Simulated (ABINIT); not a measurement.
# Beyond one shot: CuCl (Nantokite)

Wanted: G0W0 and self-consistent gaps of CuCl (Nantokite), with the cost of the cycles.

Main program and level: ABINIT 10.8.3; PBE and many-body steps on it, plane waves.

Report form: the programs' logs are mostly left out.

The database entry behind the starting cell differs from later determinations by our own check (0.1 to 0.3 % short, probably kX units), so it need not match the best structure at ambient conditions.

In doubt: a PseudoDojo file used here is known to give poor structures and forces, which bears on pressures, cells, forces and phonons.

## 1. Starting point

The structure is cubic, space group F-43m (No. 216). The conventional cell has a = 5.406 Å, b = 5.406 Å, c = 5.406 Å, α = 90.00°, β = 90.00°, γ = 90.00°. Nearest to Cu lie 4 Cl at 2.34 Å. Cl has 4 Cu at 2.34 Å nearest. Farther neighbours and most contacts between anions are not listed.

The cell and positions come from the Crystallography Open Database and are kept as given unless a step says otherwise.

## 2. Empty states on the mesh, 4×4×4 mesh, 83 bands

This step: ABINIT 10.8.3; DFT, PBE, plane waves, norm-conserving pseudopotentials.

The sums over transitions need many empty states on a uniform mesh; this step solves for them.

Input file run.abi:

```
acell 3*1.0 Angstrom
rprim 
  -0.000000000000 2.702850000000 2.702850000000
  2.702850000000 -0.000000000000 2.702850000000
  2.702850000000 2.702850000000 -0.000000000000
ntypat 2
znucl 29 17
natom 2
typat 1 2
xred 
  0.000000000000 0.000000000000 0.000000000000
  0.250000000000 0.250000000000 0.250000000000
pp_dirpath "pseudos"
pseudos "Cu.upf, Cl.upf"
ecut 42
ngkpt 4 4 4
nshiftk 1
shiftk 0 0 0
kptopt 1
chksymbreak 0
iscf -2
irdden 1
istwfk *1
nband 83
nbdbuf 6
tolwfr 1e-09
nstep 60
prtvol 0
indata_prefix "in"
outdata_prefix "out"
tmpdata_prefix "tmp"
```

Started as:

```console
> OMP_NUM_THREADS=1 mpirun -n 4 abinit run.abi > log
```

The job ended after 15 s (4 MPI ranks of Arm Neoverse V2, shared host; peak memory 0.3 GiB; 58 s of CPU time).

This step gave:

* gap: 0.5333 eV
* k of the valence top: 0, 0, 0
* k of the conduction bottom: 0, 0, 0
* least direct gap: 0.5333 eV
* k points computed: 8
* lowest point of the top converged band, above the valence top: 70.7224 eV

On this mesh the gap is 0.533 eV.

The density comes from a self-consistent run that is not shown.

## 3. Screening, 4×4×4 mesh, 77 bands, screening to 136.1 eV

The RPA dielectric matrix is built and inverted for each q.

This step: RPA screening on PBE, plane waves, norm-conserving pseudopotentials.

Edit run.abi of step 2 so:

```diff
@@ -20,10 +20,11 @@
 chksymbreak 0
-iscf -2
-irdden 1
 istwfk *1
-nband 83
-nbdbuf 6
-tolwfr 1e-09
-nstep 60
-prtvol 0
+occopt 1
+irdwfk 1
+optdriver 3
+nband 77
+ecuteps 5
+inclvkb 2
+awtr 1
+symchi 1
 indata_prefix "in"
```

It took 13 s on 4 MPI ranks; peak memory 0.64 GiB; 51 s of CPU time.

Numbers from this step:

- ε∞ with local fields, on this mesh, along the program's q direction: 15.02
- the same without local fields: 15.40
- plasma frequency: 30.13 eV
- plane waves in the screening matrix: 137

Local fields lower ε∞ by 2 %. On a Γ-centred mesh this coarse the value itself is usually too large, while a short band sum pulls it down.

## 4. G0W0

The self-energy is evaluated for the states that the input lists, and the levels follow from it, in one-shot runs by the linearised quasiparticle equation.

This step: G0W0 on PBE, plane waves, norm-conserving pseudopotentials.

Edit run.abi of step 3 so:

```diff
@@ -23,8 +23,15 @@
 irdwfk 1
-optdriver 3
+optdriver 4
 nband 77
+gwcalctyp 0
+ecutsigx 42
+symsigma 1
+nkptgw 1
+kptgw 
+  0.0000000000 0.0000000000 0.0000000000
+bdgw 
+  11 17
 ecuteps 5
-inclvkb 2
-awtr 1
-symchi 1
+irdscr 1
+ppmodel 1
 indata_prefix "in"
```

It took 3.3 s on 4 MPI ranks; peak memory 0.55 GiB.

This step gave:

* G0W0 gap on the points computed: 1.136 eV
* starting gap on the mesh: 0.5333 eV
* k of the valence top: 0, 0, 0
* k of the conduction bottom: 0, 0, 0
* Z at the valence top: 0.743
* Z at the conduction bottom: 0.815
* least direct G0W0 gap on the computed points: 1.136 eV

The gap on the mesh goes from 0.53 eV to 1.14 eV, a correction of +0.60 eV.

## 5. QSGW, cycle 1

This step: QSGW on PBE, plane waves, norm-conserving pseudopotentials.

Edit run.abi of step 4 so:

```diff
@@ -25,10 +25,24 @@
 nband 77
-gwcalctyp 0
+gwcalctyp 28
 ecutsigx 42
-symsigma 1
-nkptgw 1
+symsigma 0
+nkptgw 8
 kptgw 
   0.0000000000 0.0000000000 0.0000000000
+  0.2500000000 0.0000000000 0.0000000000
+  0.5000000000 0.0000000000 0.0000000000
+  0.2500000000 0.2500000000 0.0000000000
+  0.5000000000 0.2500000000 0.0000000000
+  -0.2500000000 0.2500000000 0.0000000000
+  0.5000000000 0.5000000000 0.0000000000
+  -0.2500000000 0.5000000000 0.2500000000
 bdgw 
-  11 17
+  6 23
+  6 23
+  6 23
+  6 23
+  6 23
+  6 23
+  6 23
+  6 23
 ecuteps 5
@@ -36,2 +50,3 @@
 ppmodel 1
+rhoqpmix 0.3
 indata_prefix "in"
```

The job ended after 1.9 min (4 MPI ranks; peak memory 1.5 GiB).

Numbers from this step:

| Property | Result |
| --- | --- |
| quasiparticle gap on the mesh | 1.302 eV |
| gap of the density functional on the mesh | 0.5333 eV |
| k of the valence top | 0, 0, 0 |
| k of the conduction bottom | 0, 0, 0 |
| Z at the valence top | 1 |
| Z at the conduction bottom | 1 |
| least direct quasiparticle gap on the computed points | 1.302 eV |

Against G0W0 in ABINIT (4×4×4 mesh, 77 bands, screening to 136.1 eV, Godby-Needs plasmon pole), the gap moves by +0.166 eV.

## 6. Screening, 4×4×4 mesh, 77 bands, screening to 136.1 eV

This step: RPA screening on PBE, plane waves, norm-conserving pseudopotentials.

Input file run.abi:

```
acell 3*1.0 Angstrom
rprim 
  -0.000000000000 2.702850000000 2.702850000000
  2.702850000000 -0.000000000000 2.702850000000
  2.702850000000 2.702850000000 -0.000000000000
ntypat 2
znucl 29 17
natom 2
typat 1 2
xred 
  0.000000000000 0.000000000000 0.000000000000
  0.250000000000 0.250000000000 0.250000000000
pp_dirpath "pseudos"
pseudos "Cu.upf, Cl.upf"
ecut 42
ngkpt 4 4 4
nshiftk 1
shiftk 0 0 0
kptopt 1
chksymbreak 0
istwfk *1
occopt 1
irdwfk 1
optdriver 3
nband 77
ecuteps 5
inclvkb 2
awtr 1
symchi 1
gwcalctyp 28
mbpt_sciss 1.025 eV
nqptdm 1
qptdm 
  0 0 0
indata_prefix "in"
outdata_prefix "out"
tmpdata_prefix "tmp"
```

Elapsed: 4 s, on 4 MPI ranks; peak memory 0.52 GiB; 16 s of CPU time.

This step gave:

```yaml
eps_infinity_with_local_fields_on_this_mesh_along_the_program_s_q_direction: 7.737
the_same_without_local_fields: 8.075
plasma_frequency: 30.13 eV
plane_waves_in_the_screening_matrix: 137
```

This screening uses the functional's bands under a rigid shift, the mean opening of the cycle before.

## 7. Screening, 4×4×4 mesh, 77 bands, screening to 136.1 eV

This step: RPA screening on PBE from quasiparticle energies and orbitals, plane waves, norm-conserving pseudopotentials.

Edit run.abi of step 6 so:

```diff
@@ -29,7 +29,13 @@
 symchi 1
+irdqps 1
 gwcalctyp 28
-mbpt_sciss 1.025 eV
-nqptdm 1
+nqptdm 7
 qptdm 
-  0 0 0
+  0.2500000000 0.0000000000 0.0000000000
+  0.5000000000 0.0000000000 0.0000000000
+  0.2500000000 0.2500000000 0.0000000000
+  0.5000000000 0.2500000000 0.0000000000
+  -0.2500000000 0.2500000000 0.0000000000
+  0.5000000000 0.5000000000 0.0000000000
+  -0.2500000000 0.5000000000 0.2500000000
 indata_prefix "in"
```

Input file mrgscr.stdin:

```
2
merged
q0_SCR
out_SCR
1
```

Started as:

```console
> OMP_NUM_THREADS=1 mpirun -n 4 abinit run.abi > log; mrgscr < mrgscr.stdin
```

The job ended after 11 s (4 MPI ranks; peak memory 0.6 GiB; 43 s of CPU time).

Numbers from this step:

| Property | Result |
| --- | --- |
| plasma frequency | 30.13 eV |
| plane waves in the screening matrix | 137 |

This screening reads the quasiparticle levels of the cycle before.

## 8. QSGW, cycle 2

The corrected levels of the last cycle go back in.

This step: QSGW on PBE, plane waves, norm-conserving pseudopotentials.

Edit run.abi of step 7 so:

```diff
@@ -23,12 +23,10 @@
 irdwfk 1
-optdriver 3
+optdriver 4
 nband 77
-ecuteps 5
-inclvkb 2
-awtr 1
-symchi 1
-irdqps 1
 gwcalctyp 28
-nqptdm 7
-qptdm 
+ecutsigx 42
+symsigma 0
+nkptgw 8
+kptgw 
+  0.0000000000 0.0000000000 0.0000000000
   0.2500000000 0.0000000000 0.0000000000
@@ -40,2 +38,16 @@
   -0.2500000000 0.5000000000 0.2500000000
+bdgw 
+  6 23
+  6 23
+  6 23
+  6 23
+  6 23
+  6 23
+  6 23
+  6 23
+ecuteps 5
+irdscr 1
+ppmodel 1
+irdqps 1
+rhoqpmix 0.3
 indata_prefix "in"
```

Started as:

```console
> OMP_NUM_THREADS=1 mpirun -n 4 abinit run.abi > log
```

Run time: 1.9 min. Hardware: 4 MPI ranks; peak memory 1.5 GiB; 7.5 min of CPU time.

Numbers from this step:

```
quasiparticle gap on the mesh                         : 1.801 eV
gap of the density functional on the mesh             : 0.5333 eV
k of the valence top                                  : 0, 0, 0
k of the conduction bottom                            : 0, 0, 0
least direct quasiparticle gap on the computed points : 1.801 eV
```

Against the cycle before, the gap moves by +0.499 eV.

## 9. Screening, 4×4×4 mesh, 77 bands, screening to 136.1 eV

This step: RPA screening on PBE, plane waves, norm-conserving pseudopotentials.

Input file run.abi:

```
acell 3*1.0 Angstrom
rprim 
  -0.000000000000 2.702850000000 2.702850000000
  2.702850000000 -0.000000000000 2.702850000000
  2.702850000000 2.702850000000 -0.000000000000
ntypat 2
znucl 29 17
natom 2
typat 1 2
xred 
  0.000000000000 0.000000000000 0.000000000000
  0.250000000000 0.250000000000 0.250000000000
pp_dirpath "pseudos"
pseudos "Cu.upf, Cl.upf"
ecut 42
ngkpt 4 4 4
nshiftk 1
shiftk 0 0 0
kptopt 1
chksymbreak 0
istwfk *1
occopt 1
irdwfk 1
optdriver 3
nband 77
ecuteps 5
inclvkb 2
awtr 1
symchi 1
gwcalctyp 28
mbpt_sciss 1.557 eV
nqptdm 1
qptdm 
  0 0 0
indata_prefix "in"
outdata_prefix "out"
tmpdata_prefix "tmp"
```

The job ended after 4 s (4 MPI ranks; peak memory 0.52 GiB; 16 s of CPU time).

This step gave:

```yaml
eps_infinity_with_local_fields_on_this_mesh_along_the_program_s_q_direction: 6.621
the_same_without_local_fields: 6.947
plasma_frequency: 30.13 eV
plane_waves_in_the_screening_matrix: 137
```

This screening uses the functional's bands under a rigid shift, the mean opening of the cycle before.

## 10. Screening, 4×4×4 mesh, 77 bands, screening to 136.1 eV

This step: RPA screening on PBE from quasiparticle energies and orbitals, plane waves, norm-conserving pseudopotentials.

Edit run.abi of step 9 so:

```diff
@@ -29,7 +29,13 @@
 symchi 1
+irdqps 1
 gwcalctyp 28
-mbpt_sciss 1.557 eV
-nqptdm 1
+nqptdm 7
 qptdm 
-  0 0 0
+  0.2500000000 0.0000000000 0.0000000000
+  0.5000000000 0.0000000000 0.0000000000
+  0.2500000000 0.2500000000 0.0000000000
+  0.5000000000 0.2500000000 0.0000000000
+  -0.2500000000 0.2500000000 0.0000000000
+  0.5000000000 0.5000000000 0.0000000000
+  -0.2500000000 0.5000000000 0.2500000000
 indata_prefix "in"
```

mrgscr.stdin is that of step 7.

Started as:

```console
> OMP_NUM_THREADS=1 mpirun -n 4 abinit run.abi > log; mrgscr < mrgscr.stdin
```

The job ended after 11 s (4 MPI ranks; peak memory 0.6 GiB).

Numbers from this step:

* plasma frequency: 30.13 eV
* plane waves in the screening matrix: 137

This screening reads the quasiparticle levels of the cycle before.

## 11. QSGW, cycle 3

This step: QSGW on PBE, plane waves, norm-conserving pseudopotentials.

Edit run.abi of step 10 so:

```diff
@@ -23,12 +23,10 @@
 irdwfk 1
-optdriver 3
+optdriver 4
 nband 77
-ecuteps 5
-inclvkb 2
-awtr 1
-symchi 1
-irdqps 1
 gwcalctyp 28
-nqptdm 7
-qptdm 
+ecutsigx 42
+symsigma 0
+nkptgw 8
+kptgw 
+  0.0000000000 0.0000000000 0.0000000000
   0.2500000000 0.0000000000 0.0000000000
@@ -40,2 +38,16 @@
   -0.2500000000 0.5000000000 0.2500000000
+bdgw 
+  6 23
+  6 23
+  6 23
+  6 23
+  6 23
+  6 23
+  6 23
+  6 23
+ecuteps 5
+irdscr 1
+ppmodel 1
+irdqps 1
+rhoqpmix 0.3
 indata_prefix "in"
```

Started as:

```console
> OMP_NUM_THREADS=1 mpirun -n 4 abinit run.abi > log
```

It took 1.9 min on 4 MPI ranks; peak memory 1.5 GiB.

Numbers from this step:

* quasiparticle gap on the mesh: 2.192 eV
* gap of the density functional on the mesh: 0.5333 eV
* k of the valence top: 0, 0, 0
* k of the conduction bottom: 0, 0, 0
* least direct quasiparticle gap on the computed points: 2.192 eV

Against the cycle before, the gap moves by +0.391 eV.

## 12. Screening, 4×4×4 mesh, 77 bands, screening to 136.1 eV

This step: RPA screening on PBE, plane waves, norm-conserving pseudopotentials.

Input file run.abi:

```
acell 3*1.0 Angstrom
rprim 
  -0.000000000000 2.702850000000 2.702850000000
  2.702850000000 -0.000000000000 2.702850000000
  2.702850000000 2.702850000000 -0.000000000000
ntypat 2
znucl 29 17
natom 2
typat 1 2
xred 
  0.000000000000 0.000000000000 0.000000000000
  0.250000000000 0.250000000000 0.250000000000
pp_dirpath "pseudos"
pseudos "Cu.upf, Cl.upf"
ecut 42
ngkpt 4 4 4
nshiftk 1
shiftk 0 0 0
kptopt 1
chksymbreak 0
istwfk *1
occopt 1
irdwfk 1
optdriver 3
nband 77
ecuteps 5
inclvkb 2
awtr 1
symchi 1
gwcalctyp 28
mbpt_sciss 1.954 eV
nqptdm 1
qptdm 
  0 0 0
indata_prefix "in"
outdata_prefix "out"
tmpdata_prefix "tmp"
```

Wall time 4 s (4 MPI ranks); peak memory 0.52 GiB.

Numbers from this step:

| Quantity | Value |
| --- | --- |
| ε∞ with local fields, on this mesh, along the program's q direction | 6.061 |
| the same without local fields | 6.376 |
| plasma frequency | 30.13 eV |
| plane waves in the screening matrix | 137 |

This screening uses the functional's bands under a rigid shift, the mean opening of the cycle before.

## 13. Screening, 4×4×4 mesh, 77 bands, screening to 136.1 eV

This step: RPA screening on PBE from quasiparticle energies and orbitals, plane waves, norm-conserving pseudopotentials.

Edit run.abi of step 12 so:

```diff
@@ -29,7 +29,13 @@
 symchi 1
+irdqps 1
 gwcalctyp 28
-mbpt_sciss 1.954 eV
-nqptdm 1
+nqptdm 7
 qptdm 
-  0 0 0
+  0.2500000000 0.0000000000 0.0000000000
+  0.5000000000 0.0000000000 0.0000000000
+  0.2500000000 0.2500000000 0.0000000000
+  0.5000000000 0.2500000000 0.0000000000
+  -0.2500000000 0.2500000000 0.0000000000
+  0.5000000000 0.5000000000 0.0000000000
+  -0.2500000000 0.5000000000 0.2500000000
 indata_prefix "in"
```

mrgscr.stdin is that of step 10.

Started as:

```console
> OMP_NUM_THREADS=1 mpirun -n 4 abinit run.abi > log; mrgscr < mrgscr.stdin
```

Run time: 11 s. Hardware: 4 MPI ranks; peak memory 0.6 GiB.

This step gave:

```
plasma frequency                    : 30.13 eV
plane waves in the screening matrix : 137
```

This screening reads the quasiparticle levels of the cycle before.

## 14. QSGW, cycle 4

This step: QSGW on PBE, plane waves, norm-conserving pseudopotentials.

Edit run.abi of step 13 so:

```diff
@@ -23,12 +23,10 @@
 irdwfk 1
-optdriver 3
+optdriver 4
 nband 77
-ecuteps 5
-inclvkb 2
-awtr 1
-symchi 1
-irdqps 1
 gwcalctyp 28
-nqptdm 7
-qptdm 
+ecutsigx 42
+symsigma 0
+nkptgw 8
+kptgw 
+  0.0000000000 0.0000000000 0.0000000000
   0.2500000000 0.0000000000 0.0000000000
@@ -40,2 +38,16 @@
   -0.2500000000 0.5000000000 0.2500000000
+bdgw 
+  6 23
+  6 23
+  6 23
+  6 23
+  6 23
+  6 23
+  6 23
+  6 23
+ecuteps 5
+irdscr 1
+ppmodel 1
+irdqps 1
+rhoqpmix 0.3
 indata_prefix "in"
```

Started as:

```console
> OMP_NUM_THREADS=1 mpirun -n 4 abinit run.abi > log
```

Elapsed: 1.9 min, on 4 MPI ranks; peak memory 1.5 GiB.

This step gave:

| Property | Result |
| --- | --- |
| quasiparticle gap on the mesh | 2.396 eV |
| gap of the density functional on the mesh | 0.5333 eV |
| k of the valence top | 0, 0, 0 |
| k of the conduction bottom | 0, 0, 0 |
| least direct quasiparticle gap on the computed points | 2.396 eV |

Against the cycle before, the gap moves by +0.204 eV.

## 15. Screening, 4×4×4 mesh, 77 bands, screening to 136.1 eV

This step: RPA screening on PBE, plane waves, norm-conserving pseudopotentials.

Input file run.abi:

```
acell 3*1.0 Angstrom
rprim 
  -0.000000000000 2.702850000000 2.702850000000
  2.702850000000 -0.000000000000 2.702850000000
  2.702850000000 2.702850000000 -0.000000000000
ntypat 2
znucl 29 17
natom 2
typat 1 2
xred 
  0.000000000000 0.000000000000 0.000000000000
  0.250000000000 0.250000000000 0.250000000000
pp_dirpath "pseudos"
pseudos "Cu.upf, Cl.upf"
ecut 42
ngkpt 4 4 4
nshiftk 1
shiftk 0 0 0
kptopt 1
chksymbreak 0
istwfk *1
occopt 1
irdwfk 1
optdriver 3
nband 77
ecuteps 5
inclvkb 2
awtr 1
symchi 1
gwcalctyp 28
mbpt_sciss 2.158 eV
nqptdm 1
qptdm 
  0 0 0
indata_prefix "in"
outdata_prefix "out"
tmpdata_prefix "tmp"
```

The job ended after 4 s (4 MPI ranks; peak memory 0.52 GiB).

This step gave:

| Quantity | Value |
| --- | --- |
| ε∞ with local fields, on this mesh, along the program's q direction | 5.827 |
| the same without local fields | 6.137 |
| plasma frequency | 30.13 eV |
| plane waves in the screening matrix | 137 |

This screening uses the functional's bands under a rigid shift, the mean opening of the cycle before.

## 16. Screening, 4×4×4 mesh, 77 bands, screening to 136.1 eV

This step: RPA screening on PBE from quasiparticle energies and orbitals, plane waves, norm-conserving pseudopotentials.

Edit run.abi of step 15 so:

```diff
@@ -29,7 +29,13 @@
 symchi 1
+irdqps 1
 gwcalctyp 28
-mbpt_sciss 2.158 eV
-nqptdm 1
+nqptdm 7
 qptdm 
-  0 0 0
+  0.2500000000 0.0000000000 0.0000000000
+  0.5000000000 0.0000000000 0.0000000000
+  0.2500000000 0.2500000000 0.0000000000
+  0.5000000000 0.2500000000 0.0000000000
+  -0.2500000000 0.2500000000 0.0000000000
+  0.5000000000 0.5000000000 0.0000000000
+  -0.2500000000 0.5000000000 0.2500000000
 indata_prefix "in"
```

mrgscr.stdin is that of step 13.

Started as:

```console
> OMP_NUM_THREADS=1 mpirun -n 4 abinit run.abi > log; mrgscr < mrgscr.stdin
```

Elapsed: 11 s, on 4 MPI ranks; peak memory 0.6 GiB.

This step gave:

```yaml
plasma_frequency: 30.13 eV
plane_waves_in_the_screening_matrix: 137
```

This screening reads the quasiparticle levels of the cycle before.

## 17. QSGW, cycle 5

This step: QSGW on PBE, plane waves, norm-conserving pseudopotentials.

Edit run.abi of step 16 so:

```diff
@@ -23,12 +23,10 @@
 irdwfk 1
-optdriver 3
+optdriver 4
 nband 77
-ecuteps 5
-inclvkb 2
-awtr 1
-symchi 1
-irdqps 1
 gwcalctyp 28
-nqptdm 7
-qptdm 
+ecutsigx 42
+symsigma 0
+nkptgw 8
+kptgw 
+  0.0000000000 0.0000000000 0.0000000000
   0.2500000000 0.0000000000 0.0000000000
@@ -40,2 +38,16 @@
   -0.2500000000 0.5000000000 0.2500000000
+bdgw 
+  6 23
+  6 23
+  6 23
+  6 23
+  6 23
+  6 23
+  6 23
+  6 23
+ecuteps 5
+irdscr 1
+ppmodel 1
+irdqps 1
+rhoqpmix 0.3
 indata_prefix "in"
```

Started as:

```console
> OMP_NUM_THREADS=1 mpirun -n 4 abinit run.abi > log
```

Run time: 1.9 min. Hardware: 4 MPI ranks; peak memory 1.5 GiB; 7.5 min of CPU time.

This step gave:

- quasiparticle gap on the mesh: 2.446 eV
- gap of the density functional on the mesh: 0.5333 eV
- k of the valence top: 0, 0, 0
- k of the conduction bottom: 0, 0, 0
- least direct quasiparticle gap on the computed points: 2.446 eV

Against the cycle before, the gap moves by +0.050 eV.

## 18. Screening, 4×4×4 mesh, 77 bands, screening to 136.1 eV

This step: RPA screening on PBE, plane waves, norm-conserving pseudopotentials.

Input file run.abi:

```
acell 3*1.0 Angstrom
rprim 
  -0.000000000000 2.702850000000 2.702850000000
  2.702850000000 -0.000000000000 2.702850000000
  2.702850000000 2.702850000000 -0.000000000000
ntypat 2
znucl 29 17
natom 2
typat 1 2
xred 
  0.000000000000 0.000000000000 0.000000000000
  0.250000000000 0.250000000000 0.250000000000
pp_dirpath "pseudos"
pseudos "Cu.upf, Cl.upf"
ecut 42
ngkpt 4 4 4
nshiftk 1
shiftk 0 0 0
kptopt 1
chksymbreak 0
istwfk *1
occopt 1
irdwfk 1
optdriver 3
nband 77
ecuteps 5
inclvkb 2
awtr 1
symchi 1
gwcalctyp 28
mbpt_sciss 2.204 eV
nqptdm 1
qptdm 
  0 0 0
indata_prefix "in"
outdata_prefix "out"
tmpdata_prefix "tmp"
```

Run time: 4 s. Hardware: 4 MPI ranks; peak memory 0.52 GiB.

This step gave:

* ε∞ with local fields, on this mesh, along the program's q direction: 5.779
* the same without local fields: 6.087
* plasma frequency: 30.13 eV
* plane waves in the screening matrix: 137

This screening uses the functional's bands under a rigid shift, the mean opening of the cycle before.

## 19. Screening, 4×4×4 mesh, 77 bands, screening to 136.1 eV

This step: RPA screening on PBE from quasiparticle energies and orbitals, plane waves, norm-conserving pseudopotentials.

Edit run.abi of step 18 so:

```diff
@@ -29,7 +29,13 @@
 symchi 1
+irdqps 1
 gwcalctyp 28
-mbpt_sciss 2.204 eV
-nqptdm 1
+nqptdm 7
 qptdm 
-  0 0 0
+  0.2500000000 0.0000000000 0.0000000000
+  0.5000000000 0.0000000000 0.0000000000
+  0.2500000000 0.2500000000 0.0000000000
+  0.5000000000 0.2500000000 0.0000000000
+  -0.2500000000 0.2500000000 0.0000000000
+  0.5000000000 0.5000000000 0.0000000000
+  -0.2500000000 0.5000000000 0.2500000000
 indata_prefix "in"
```

mrgscr.stdin is that of step 16.

Started as:

```console
> OMP_NUM_THREADS=1 mpirun -n 4 abinit run.abi > log; mrgscr < mrgscr.stdin
```

The job ended after 11 s (4 MPI ranks; peak memory 0.6 GiB).

This step gave:

| Item | Value |
| --- | --- |
| plasma frequency | 30.13 eV |
| plane waves in the screening matrix | 137 |

This screening reads the quasiparticle levels of the cycle before.

(Part 1 of 2 ends here.)

[Paths, hosts, dates, memory and timing lines, banners, echoed tables and standing remarks are left out of the program output.]

[Logs are printed without paths, hosts, clocks, repeated set-up lines and the standing remarks that a program may print on its own settings, such as how far it seeks lower states.]

[Runs of the session that timed out or met a known fault of the program may be left out.]

[Hosts, paths, dates, database ids (printed as entryN), source tags and the programs' standing remarks are cut or masked in the printed files.]

[G0W0 gaps are taken among the corrected bands and points alone; a level outside them can change the order at an edge.]

[Where the unnamed code stands beside ABINIT at settings called matched, ABINIT's density can come from a denser mesh and the files from another edition; pairs whose starting gaps differed by over 0.03 eV were left out, so agreement reads better than it is.]
